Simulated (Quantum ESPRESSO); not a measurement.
# The valence band of RbClO3 as photoemission sees it, part 14 of 14

Wanted: projected DOS of RbClO3, weighted into photoemission and X-ray emission spectra, at several levels of theory.

Quantum ESPRESSO 7.5; DFT, PBEsol, plane waves, ultrasoft GBRV pseudopotentials, scalar-relativistic (the session's first sound run).

So far. Step 10 (A coarser DOS mesh: self-consistent run): The run ends at a pressure of 3.01 GPa, with forces up to 1.4 eV/Å. Step 13 (Other settings: self-consistent run: mixing_beta = 0.2 …): Against step 2 (now other mixing), the free energy stays within 0.05 meV an atom and the gap on the k-mesh stays at 5.37 eV. The two runs end at the same energy.

## (15) Projected DOS and spectra: mixing_beta = 0.2 and mixing_mode = "TF"

Level of this step: DFT, PBEsol, plane waves, ultrasoft GBRV pseudopotentials, scalar-relativistic; changed: mixing_beta = 0.2, mixing_mode = "TF" (Quantum ESPRESSO).

projwfc.x splits the states by atom and shell, which the spectra need, since each shell has its own cross section.

projwfc.in reads:

```
&projwfc
  prefix = 'pes'
  outdir = './tmp'
  filpdos = 'pes'
  ngauss = 0
  degauss = 0.00735
  DeltaE = 0.05
  Emin = -24.01
  Emax = 15.99
/
```

Launch:

```
OMP_NUM_THREADS=1 mpirun -n 4 projwfc.x -nk 4 -in projwfc.in > projwfc.out
```

Log:

```text
[banner, memory and clock lines left out]
Program PROJWFC v.7.5 starts

          URL

     ./tmp/pes.save/

     IMPORTANT: XC functional enforced from input :
     Exchange-correlation= PBESOL
                           (   1   4  10   8   0   0   0)
     Any further DFT definition will be discarded
     Please, verify this is what you really want

     G-vector sticks info

     Check: negative core charge=   -0.000002

     negative rho (up, down):  7.589E-02 0.000E+00

     Gaussian broadening (read from input): ngauss,degauss=   0    0.007350

     Calling projwave ....

  Problem Sizes
  natomwfc =           26
  nbnd     =           31
  nkstot   =          116
  npwx     =         2567
  nkb      =           75

     Atomic states used for projection
     (read from pseudopotential files):

     state #   1: atom   1 (Rb ), wfc  1 (l=0 m= 1)
     state #   2: atom   1 (Rb ), wfc  2 (l=1 m= 1)
     state #   3: atom   1 (Rb ), wfc  2 (l=1 m= 2)
     state #   4: atom   1 (Rb ), wfc  2 (l=1 m= 3)
     state #   5: atom   1 (Rb ), wfc  3 (l=0 m= 1)
     state #   6: atom   1 (Rb ), wfc  4 (l=2 m= 1)
     state #   7: atom   1 (Rb ), wfc  4 (l=2 m= 2)
     state #   8: atom   1 (Rb ), wfc  4 (l=2 m= 3)
     state #   9: atom   1 (Rb ), wfc  4 (l=2 m= 4)
     state #  10: atom   1 (Rb ), wfc  4 (l=2 m= 5)
     state #  11: atom   2 (Cl ), wfc  1 (l=0 m= 1)
     state #  12: atom   2 (Cl ), wfc  2 (l=1 m= 1)
     state #  13: atom   2 (Cl ), wfc  2 (l=1 m= 2)
     state #  14: atom   2 (Cl ), wfc  2 (l=1 m= 3)
     state #  15: atom   3 (O  ), wfc  1 (l=0 m= 1)
     state #  16: atom   3 (O  ), wfc  2 (l=1 m= 1)
     state #  17: atom   3 (O  ), wfc  2 (l=1 m= 2)
     state #  18: atom   3 (O  ), wfc  2 (l=1 m= 3)
     state #  19: atom   4 (O  ), wfc  1 (l=0 m= 1)
     state #  20: atom   4 (O  ), wfc  2 (l=1 m= 1)
     state #  21: atom   4 (O  ), wfc  2 (l=1 m= 2)
     state #  22: atom   4 (O  ), wfc  2 (l=1 m= 3)
     state #  23: atom   5 (O  ), wfc  1 (l=0 m= 1)
     state #  24: atom   5 (O  ), wfc  2 (l=1 m= 1)
     state #  25: atom   5 (O  ), wfc  2 (l=1 m= 2)
     state #  26: atom   5 (O  ), wfc  2 (l=1 m= 3)

 k =   0.0000000000  0.0000000000  0.0000000000
==== e(   1) =   -21.55677 eV ====
     psi = 0.343*[#  11]+0.114*[#   1]+0.111*[#   5]+0.095*[#  15]+0.095*[#  19]
          +0.095*[#  23]+0.034*[#  22]+0.026*[#  17]+0.026*[#  25]+0.025*[#  12]
          +0.009*[#  18]+0.009*[#  26]+0.004*[#  16]+0.004*[#  20]+0.004*[#  24]

    |psi|^2 = 0.994
==== e(   2) =   -21.04415 eV ====
     psi = 0.868*[#   1]+0.060*[#  11]+0.014*[#  15]+0.014*[#  19]+0.014*[#  23]
          +0.007*[#  22]+0.006*[#  17]+0.006*[#  25]+0.003*[#  12]+0.002*[#  18]
          +0.002*[#  26]
    |psi|^2 = 0.999
==== e(   3) =   -16.08702 eV ====
     psi = 0.222*[#  15]+0.222*[#  19]+0.222*[#  23]+0.120*[#  13]+0.120*[#  14]
          +0.015*[#  22]+0.011*[#  17]+0.011*[#  25]+0.006*[#   7]+0.006*[#   8]
          +0.005*[#  18]+0.005*[#  26]+0.004*[#   9]+0.004*[#  10]+0.004*[#  16]
          +0.004*[#  20]+0.004*[#  24]+0.001*[#  21]
    |psi|^2 = 0.985
==== e(   4) =   -16.08702 eV ====
     psi = 0.222*[#  15]+0.222*[#  19]+0.222*[#  23]+0.120*[#  13]+0.120*[#  14]
          +0.015*[#  22]+0.011*[#  17]+0.011*[#  25]+0.006*[#   7]+0.006*[#   8]
          +0.005*[#  18]+0.005*[#  26]+0.004*[#   9]+0.004*[#  10]+0.004*[#  16]
          +0.004*[#  20]+0.004*[#  24]+0.001*[#  21]
    |psi|^2 = 0.985
==== e(   5) =    -7.15480 eV ====
     psi = 0.271*[#  11]+0.145*[#  15]+0.145*[#  19]+0.145*[#  23]+0.070*[#  12]
          +0.042*[#  22]+0.041*[#   5]+0.031*[#  17]+0.031*[#  25]+0.018*[#  16]
          +0.018*[#  20]+0.018*[#  24]+0.010*[#  18]+0.010*[#  26]+0.002*[#   1]
          +0.001*[#   2]
    |psi|^2 = 0.998
==== e(   6) =    -5.27580 eV ====
     psi = 0.893*[#   2]+0.050*[#  12]+0.009*[#  22]+0.008*[#  16]+0.008*[#  20]
          +0.008*[#  24]+0.006*[#  17]+0.006*[#  25]+0.003*[#  11]+0.003*[#   5]
          +0.002*[#  18]+0.002*[#  26]
    |psi|^2 = 0.999
==== e(   7) =    -5.22329 eV ====
     psi = 0.478*[#   3]+0.478*[#   4]+0.008*[#  21]+0.006*[#  18]+0.006*[#  26]
          +0.003*[#  13]+0.003*[#  14]+0.002*[#  15]+0.002*[#  17]+0.002*[#  19]
          +0.002*[#  23]+0.002*[#  25]+0.002*[#  16]+0.002*[#  20]+0.002*[#  24]

    |psi|^2 = 1.000
==== e(   8) =    -5.22329 eV ====
     psi = 0.478*[#   3]+0.478*[#   4]+0.008*[#  21]+0.006*[#  18]+0.006*[#  26]
          +0.003*[#  13]+0.003*[#  14]+0.002*[#  15]+0.002*[#  17]+0.002*[#  19]
          +0.002*[#  23]+0.002*[#  25]+0.002*[#  16]+0.002*[#  20]+0.002*[#  24]

    |psi|^2 = 1.000
==== e(   9) =    -4.00077 eV ====
     psi = 0.481*[#  12]+0.103*[#   2]+0.071*[#  22]+0.053*[#   5]+0.053*[#  17]
          +0.053*[#  25]+0.031*[#  16]+0.031*[#  20]+0.031*[#  24]+0.018*[#  18]
          +0.018*[#  26]+0.014*[#  11]+0.010*[#  15]+0.010*[#  19]+0.010*[#  23]
          +0.001*[#   1]
    |psi|^2 = 0.988
==== e(  10) =    -3.74141 eV ====
     psi = 0.112*[#  13]+0.112*[#  14]+0.099*[#  22]+0.082*[#  17]+0.082*[#  25]
[...]
|psi|^2 = 0.989
==== e(  11) =    -3.74141 eV ====
     psi = 0.112*[#  13]+0.112*[#  14]+0.099*[#  22]+0.082*[#  17]+0.082*[#  25]
[...]
|psi|^2 = 0.989
==== e(  12) =     0.51433 eV ====
     psi = 0.204*[#  21]+0.154*[#  18]+0.154*[#  26]+0.104*[#  16]+0.104*[#  20]
[...]
+0.004*[#  22]+0.004*[#   3]+0.004*[#   4]
    |psi|^2 = 0.955
==== e(  13) =     0.51433 eV ====
     psi = 0.204*[#  21]+0.154*[#  18]+0.154*[#  26]+0.104*[#  16]+0.104*[#  20]
[...]
+0.004*[#  22]+0.004*[#   3]+0.004*[#   4]
    |psi|^2 = 0.955
==== e(  14) =     1.53510 eV ====
     psi = 0.141*[#  22]+0.134*[#  16]+0.134*[#  20]+0.134*[#  24]+0.116*[#  17]
[...]
+0.006*[#  14]+0.005*[#   3]+0.005*[#   4]
    |psi|^2 = 0.971
==== e(  15) =     1.53510 eV ====
     psi = 0.141*[#  22]+0.134*[#  16]+0.134*[#  20]+0.134*[#  24]+0.116*[#  17]
[...]
+0.006*[#  14]+0.005*[#   3]+0.005*[#   4]
    |psi|^2 = 0.971
==== e(  16) =     2.51242 eV ====
     psi = 0.331*[#  21]+0.249*[#  18]+0.249*[#  26]+0.083*[#  17]+0.083*[#  25]

    |psi|^2 = 0.994
[...]
+0.001*[#   1]
[...]
+0.001*[#  26]
[...]
+0.018*[#  10]+0.010*[#   7]+0.010*[#   8]
[...]
+0.018*[#  10]+0.010*[#   7]+0.010*[#   8]
[...]
+0.005*[#  18]+0.005*[#  26]+0.004*[#  21]
[...]
+0.005*[#  18]+0.005*[#  26]+0.004*[#  21]
[...]
+0.001*[#  26]
[...]
+0.001*[#  26]
[...]
+0.002*[#  13]+0.002*[#  14]+0.002*[#  18]+0.002*[#  26]
[...]
+0.002*[#  13]+0.002*[#  14]+0.002*[#  18]+0.002*[#  26]
[...]
k =   0.0000000000 -0.0843263377  0.0544342529
[...]
+0.002*[#  26]
[...]
+0.004*[#  20]+0.004*[#  24]+0.001*[#   5]+0.001*[#  21]
[...]
+0.004*[#  20]+0.004*[#  24]+0.001*[#  21]
[...]
+0.002*[#   4]+0.002*[#   1]+0.002*[#   2]
[...]
+0.001*[#  10]+0.001*[#  15]+0.001*[#  19]+0.001*[#  23]
[...]
+0.005*[#  10]+0.003*[#  11]
[...]
+0.004*[#  10]+0.004*[#   3]+0.004*[#   4]+0.002*[#   5]
[...]
+0.004*[#  22]+0.004*[#   3]+0.004*[#   4]
[...]
+0.001*[#   8]
[...]
+0.001*[#   9]+0.001*[#  10]
[...]
+0.002*[#   2]
[...]
+0.002*[#  26]+0.001*[#  21]
[...]
+0.019*[#  23]+0.014*[#   7]+0.014*[#   8]+0.006*[#   5]
[...]
+0.019*[#  23]+0.015*[#   7]+0.015*[#   8]
[...]
+0.006*[#  18]+0.006*[#  26]+0.005*[#  21]
[...]
+0.001*[#  19]+0.001*[#  23]
[...]
+0.001*[#  21]+0.001*[#  26]+0.001*[#  17]
[...]
+0.002*[#  26]+0.001*[#  16]+0.001*[#  20]+0.001*[#  24]
[...]
+0.001*[#  24]
[...]
+0.002*[#  18]+0.002*[#  26]+0.001*[#  13]+0.001*[#  14]
[...]
+0.001*[#  14]
[...]
+0.001*[#  19]+0.001*[#  23]
[...]
k =   0.0000000000 -0.1686526754  0.1088685058
[...]
+0.004*[#  16]+0.004*[#  20]+0.004*[#  24]+0.001*[#  21]
[...]
+0.004*[#  10]+0.002*[#  15]+0.002*[#  19]+0.002*[#  23]
[...]
+0.001*[#  25]+0.001*[#  24]
[...]
+0.001*[#   9]+0.001*[#  10]
[...]
+0.004*[#   4]+0.003*[#   9]+0.003*[#  10]+0.002*[#   5]
[...]
+0.002*[#   8]+0.002*[#   6]
[...]
+0.002*[#  23]+0.001*[#   1]+0.001*[#   9]+0.001*[#  10]
[...]
+0.002*[#   9]+0.002*[#  10]
[...]
+0.002*[#  11]
[...]
+0.002*[#  23]
[...]
+0.002*[#  13]+0.002*[#  14]
[...]
+0.002*[#  24]
[...]
+0.002*[#  18]+0.002*[#  26]
[...]
k =   0.0000000000 -0.2529790131  0.1633027587
[...]
+0.001*[#   7]+0.001*[#   8]
[...]
+0.002*[#  10]
[...]
+0.002*[#  10]+0.002*[#   5]
[...]
+0.002*[#   3]+0.002*[#   4]
[...]
k =   0.0000000000 -0.3373053508  0.2177370116
[...]
k =  -0.0000000000  0.4216316885 -0.2721712645
[...]
k =  -0.0730287507 -0.0421631688  0.1088685058
[...]
k =  -0.0730287507 -0.1264895065  0.1633027587
[...]
k =  -0.0730287507 -0.2108158442  0.2177370116
[...]
+0.002*[#   5]
[...]
k =  -0.0730287507 -0.2951421819  0.2721712645
[...]
+0.008*[#  10]+0.004*[#  15]+0.004*
[... cut ...]
 24]+0.176*[#  12]+0.083*[#  11]
[...]
+0.002*[#  21]
[...]
+0.002*[#   4]
[...]
+0.001*[#   2]
[...]
+0.002*[#  14]
[...]
psi = 0.328*[#   7]+0.328*[#   8]+0.141*[#   9]+0.141*[#  10]
[...]
k =   0.5842300052  0.2529790131 -0.3266055175
[...]
+0.004*[#  16]+0.004*[#  20]+0.004*[#  24]
[...]
+0.003*[#   8]+0.001*[#  13]+0.001*[#  14]
[...]
+0.010*[#   8]+0.007*[#  21]+0.002*[#   6]
[...]
+0.005*[#   7]+0.005*[#   8]
[...]
+0.001*[#  13]+0.001*[#  14]
[...]
+0.001*[#   8]+0.001*[#  11]
[...]
+0.001*[#  22]
[...]
+0.001*[#   7]+0.001*[#   8]
[...]
+0.007*[#  11]+0.006*[#   6]
[...]
+0.002*[#  20]+0.002*[#  24]+0.002*[#   2]
[...]
+0.002*[#   2]
[...]
+0.003*[#   2]+0.001*[#  15]+0.001*[#  19]+0.001*[#  23]
[...]
+0.002*[#  13]+0.002*[#  14]
[...]
+0.002*[#  14]+0.001*[#  15]+0.001*[#  19]+0.001*[#  23]
[...]
+0.001*[#   6]+0.001*[#  17]+0.001*[#  25]
[...]
+0.002*[#   1]+0.002*[#  22]+0.001*[#  17]+0.001*[#  25]
[...]
+0.001*[#  20]+0.001*[#  24]
[...]
+0.002*[#   8]+0.001*[#  16]+0.001*[#  20]+0.001*[#  24]
[...]
k =   0.5842300052  0.1686526754 -0.2721712645
[...]
+0.006*[#  16]+0.006*[#  20]+0.006*[#  24]
[...]
+0.002*[#  10]
[...]
psi = 0.216*[#  15]+0.216*[#  19]+0.216*[#  23]+0.125*[#  13]+0.125*[#  14]
[...]
+0.004*[#  20]+0.004*[#  24]+0.002*[#   5]+0.001*[#  21]
    |psi|^2 = 0.989
==== e(   4) =   -16.15506 eV ====
     psi = 0.217*[#  15]+0.217*[#  19]+0.217*[#  23]+0.124*[#  13]+0.124*[#  14]
[...]
+0.004*[#  24]+0.003*[#   7]+0.003*[#   8]+0.001*[#  21]
    |psi|^2 = 0.987
==== e(   5) =    -7.66843 eV ====
     psi = 0.242*[#  11]+0.132*[#  15]+0.132*[#  19]+0.132*[#  23]+0.122*[#  12]
[...]
+0.004*[#   4]+0.002*[#   7]+0.002*[#   8]
    |psi|^2 = 0.998
==== e(   6) =    -5.39636 eV ====
     psi = 0.802*[#   2]+0.048*[#   3]+0.048*[#   4]+0.020*[#  12]+0.009*[#   7]
[...]
|psi|^2 = 0.999
==== e(   7) =    -5.36234 eV ====
     psi = 0.430*[#   3]+0.430*[#   4]+0.083*[#   2]+0.006*[#  21]+0.006*[#  18]
[...]
+0.001*[#  20]+0.001*[#  24]
    |psi|^2 = 0.999
==== e(   8) =    -5.25274 eV ====
     psi = 0.454*[#   3]+0.454*[#   4]+0.029*[#   2]+0.006*[#   5]+0.005*[#   7]
          +0.005*[#   8]+0.005*[#  22]+0.004*[#  17]+0.004*[#  25]+0.004*[#  18]
          +0.004*[#  26]+0.004*[#  21]+0.004*[#  15]+0.004*[#  19]+0.004*[#  23]
          +0.003*[#  11]+0.001*[#   6]+0.001*[#  13]+0.001*[#  14]
    |psi|^2 = 0.999
==== e(   9) =    -3.77408 eV ====
     psi = 0.266*[#  12]+0.094*[#  22]+0.073*[#  17]+0.073*[#  25]+0.041*[#  15]
          +0.041*[#  19]+0.041*[#  23]+0.037*[#  16]+0.037*[#  20]+0.037*[#  24]
          +0.031*[#  13]+0.031*[#  14]+0.030*[#  18]+0.030*[#  26]+0.021*[#   2]
          +0.017*[#   3]+0.017*[#   4]+0.017*[#   9]+0.017*[#  10]+0.011*[#   7]
          +0.011*[#   8]+0.009*[#  21]+0.003*[#   6]
    |psi|^2 = 0.988
==== e(  10) =    -3.27062 eV ====
     psi = 0.108*[#  22]+0.097*[#  13]+0.097*[#  14]+0.089*[#  17]+0.089*[#  25]
          +0.070*[#  15]+0.070*[#  19]+0.070*[#  23]+0.053*[#  18]+0.053*[#  26]
          +0.037*[#  12]+0.035*[#  21]+0.029*[#  16]+0.029*[#  20]+0.029*[#  24]
          +0.007*[#   9]+0.007*[#  10]+0.005*[#   2]+0.004*[#   7]+0.004*[#   8]
          +0.003*[#   3]+0.003*[#   4]+0.002*[#  11]+0.002*[#   6]
    |psi|^2 = 0.989
==== e(  11) =    -3.12684 eV ====
     psi = 0.103*[#
```

Run time: 2.3 s. Hardware: 4 MPI ranks of AMD EPYC 9R14 (Zen 4), shared host; 8.8 s of CPU time.

Numbers from this step:

```
share of occupied states in no projected shell : 0.0134 of the occupied states in the window
```

Maxima picked by a test of local sharpness, so broad peaks and shoulders can be missing; peaks within 0.45 eV of a curve's cut are left out. Valence peaks, by row:

| photon energy (eV) | binding energy (eV) | height (% of the maximum within 13 eV) | main shell | its share (%) |
| --- | --- | --- | --- | --- |
| 21.2 | 6.587 | 55.41 | O 2p | 63.81 |
| 21.2 | 2.887 | 80.42 | O 2p | 99.09 |
| 21.2 | 1.537 | 100 | O 2p | 97.57 |
| 21.2 | 0.4372 | 97.51 | O 2p | 93.25 |
| 60 | 24.49 | 6.454 | O 2s | 32.48 |
| 60 | 19.29 | 12.77 | O 2s | 72.62 |
| 60 | 10.64 | 11.55 | O 2p | 40.73 |
| 60 | 8.387 | 15.34 | Rb 4p | 56.74 |
| 60 | 6.587 | 47.33 | O 2p | 76.37 |
| 60 | 2.887 | 81.41 | O 2p | 99.54 |
| 60 | 1.537 | 100 | O 2p | 99.21 |
| 60 | 0.4872 | 94.96 | O 2p | 97.88 |
| 900 | 24.34 | 25.97 | Rb 4s | 58.87 |
| 900 | 19.29 | 26.87 | O 2s | 81.09 |
| 900 | 10.59 | 23.22 | O 2s | 46.35 |
| 900 | 8.387 | 100 | Rb 4p | 95.34 |
| 900 | 6.687 | 37.22 | O 2s | 38.98 |
| 900 | 2.937 | 11.03 | O 2p | 85.06 |
| 900 | 1.537 | 14.05 | O 2p | 81.77 |
| 900 | 0.3872 | 19.23 | O 2p | 53.84 |
| 1487 | 24.34 | 26.6 | Rb 4s | 65.53 |
| 1487 | 19.29 | 20.24 | O 2s | 81.7 |
| 1487 | 10.59 | 19.73 | O 2s | 41.4 |
| 1487 | 8.387 | 100 | Rb 4p | 96.64 |
| 1487 | 6.787 | 28.23 | O 2s | 36.32 |
| 1487 | 2.937 | 5.862 | O 2p | 75.2 |
| 1487 | 1.537 | 7.416 | O 2p | 72.81 |
| 1487 | 0.3372 | 12.39 | O 2p | 36.93 |
| 8048 | 24.29 | 55.04 | Rb 4s | 83.71 |
| 8048 | 19.29 | 13.44 | O 2s | 77.15 |
| 8048 | 10.59 | 17.88 | Cl 3s | 45.24 |
| 8048 | 8.387 | 100 | Rb 4p | 97.81 |
| 8048 | 0.2872 | 8.024 | Cl 3s | 75.2 |

Spectra as before, but with a recipe of its own (widths, and in some runs the light), which changes peak heights and what is resolved: Gaussian 0.45 eV, Lorentzian 0.05 eV plus 0.08 times the binding energy, unpolarised light, analyser at 54.7°, Fermi edge at 300 K; some photon energies differ too.

The gap from the DOS mesh moves by 0.00 eV at most against the base run, so this change doesn't matter for them.

## (16) Another try: self-consistent run

In this try the input is made faulty on purpose, to show what that does.

This step: DFT, PBEsol, plane waves, ultrasoft GBRV pseudopotentials, scalar-relativistic; changed: nbnd = 16 (Quantum ESPRESSO 7.5).

scf.in reads:

```
&control
  calculation = 'scf'
  prefix = 'pes'
  outdir = './tmp'
  pseudo_dir = './pp'
  tprnfor = .true.
  tstress = .true.
/
&system
  ibrav = 0
  nat = 5
  ntyp = 3
  ecutwfc = 40.0
  ecutrho = 200.0
  occupations = 'smearing'
  nbnd = 16
  smearing = 'fd'
  degauss = 0.00147
/
&electrons
  conv_thr = 3e-08
  mixing_beta = 0.5
  electron_maxstep = 50
/
ATOMIC_SPECIES
Rb 85.4678 rb_pbesol_v1.uspp.F.UPF
Cl 35.4500 cl_pbesol_v1.4.uspp.F.UPF
O 15.9990 o_pbesol_v1.2.uspp.F.UPF
CELL_PARAMETERS angstrom
 3.046000000 1.758608920 2.724333333
 -3.046000000 1.758608920 2.724333333
 0.000000000 -3.517217840 2.724333333
ATOMIC_POSITIONS crystal
Rb 0.000000000 0.000000000 0.000000000
Cl 0.466800000 0.466800000 0.466800000
O 0.138900000 0.527700000 0.527700000
O 0.527700000 0.527700000 0.138900000
O 0.527700000 0.138900000 0.527700000
K_POINTS automatic
6 6 6 0 0 0
```

Launch:

```
OMP_NUM_THREADS=1 mpirun -n 4 pw.x -nk 4 -in scf.in > scf.out
```

Log:

```text
[banner, memory and clock lines left out]
Program PWSCF v.7.5 starts

          URL

 %%%%%%%%%%%%%%%%%%%%%%%%%%%%%%%%%%%%%%%%%%%%%%%%%%%%%%%%%%%%%%%%%%%%%%%%%%%%%%
     Error in routine setup (1):
     too few bands
 %%%%%%%%%%%%%%%%%%%%%%%%%%%%%%%%%%%%%%%%%%%%%%%%%%%%%%%%%%%%%%%%%%%%%%%%%%%%%%

     stopping ...
MPI_ABORT was invoked on rank 1 in communicator MPI_COMM_WORLD
  Errorcode: 1

NOTE: invoking MPI_ABORT causes Open MPI to kill all MPI processes.
You may or may not see output from other processes, depending on
exactly when Open MPI kills them.

"abort". This may have caused other processes in the application to be
terminated by signals sent by prterun (as reported here).
```

It took 0.89 s on 4 MPI ranks.

The program refused the input before any cycle.

The fault put into the input: too few bands (nbnd = 16).

## (17) What came out

| Quantity | Value |
| --- | --- |
| least gap on the mesh and the path | 5.37 eV |
| strongest listed peak within 13 eV of the zero, at 1486.7 eV | 8.4 eV binding, mostly Rb 4p |
| strongest listed peak within 13 eV of the zero, at 21.2 eV | 1.5 eV binding, mostly O 2p |
| Rb 4d centre of the filled part | -10.49 eV (0.8 states an atom) |
| PBEsol | gap 5.37 eV, highest Al Kα peak within 13 eV at 8.4 eV (Rb 4p) |
| spin–orbit | gap 5.33 eV, highest Al Kα peak within 13 eV at 8.1 eV (Rb 4p) |
| coarse-dos | gap 5.37 eV on a coarse mesh, an upper bound, highest Al Kα peak within 13 eV at 8.4 eV (Rb 4p) |
| other settings | gap 5.37 eV, highest Al Kα peak within 13 eV at 8.4 eV (Rb 4p) |

What this shows: RbClO3 is an insulator or semiconductor at the base level (gap 5.37 eV), and its valence spectrum changes with photon energy as the shells' cross sections do. At 1486.7 eV the valence spectrum has its highest listed peak within 13 eV at 8.4 eV (Rb 4p). The shell named is the one with most of the intensity, cross sections included, not always the one with most states there. With spin-orbit coupling on, the gap moves from 5.37 to 5.33 eV. With spin-orbit coupling on, the gap on the path moves from 5.37 to 5.33 eV. With coarser mesh for the DOS, the gap stays within 0.02 eV. At 21.2 eV the area is led by O 2p (88 %), at 8047.8 eV by Rb 4p (44 %), a shell that the model's window at 21.2 eV leaves out. These are Kohn–Sham levels; self-energy shifts and satellites are missing. Each run has its own recipe for the spectra (widths, photon energies, in some runs the light), so peak heights and places can differ between runs for that reason too. Semilocal Kohn–Sham gaps are too small as a rule.

[Logs are printed without paths, hosts, clocks, repeated set-up lines and the standing remarks that a program may print on its own settings, such as how far it seeks lower states.]

[Hosts, paths, dates, database ids (printed as entryN), source tags and the programs' standing remarks are cut or masked in the printed files.]

[Maps of the electrostatic potential energy from the unnamed code leave out the sawtooth potential of an applied field or a dipole correction, so their vacuum need not be flat; work functions include it.]

[Peak lists hold at most the 14 tallest peaks of each spectrum; further lines can be left out.]
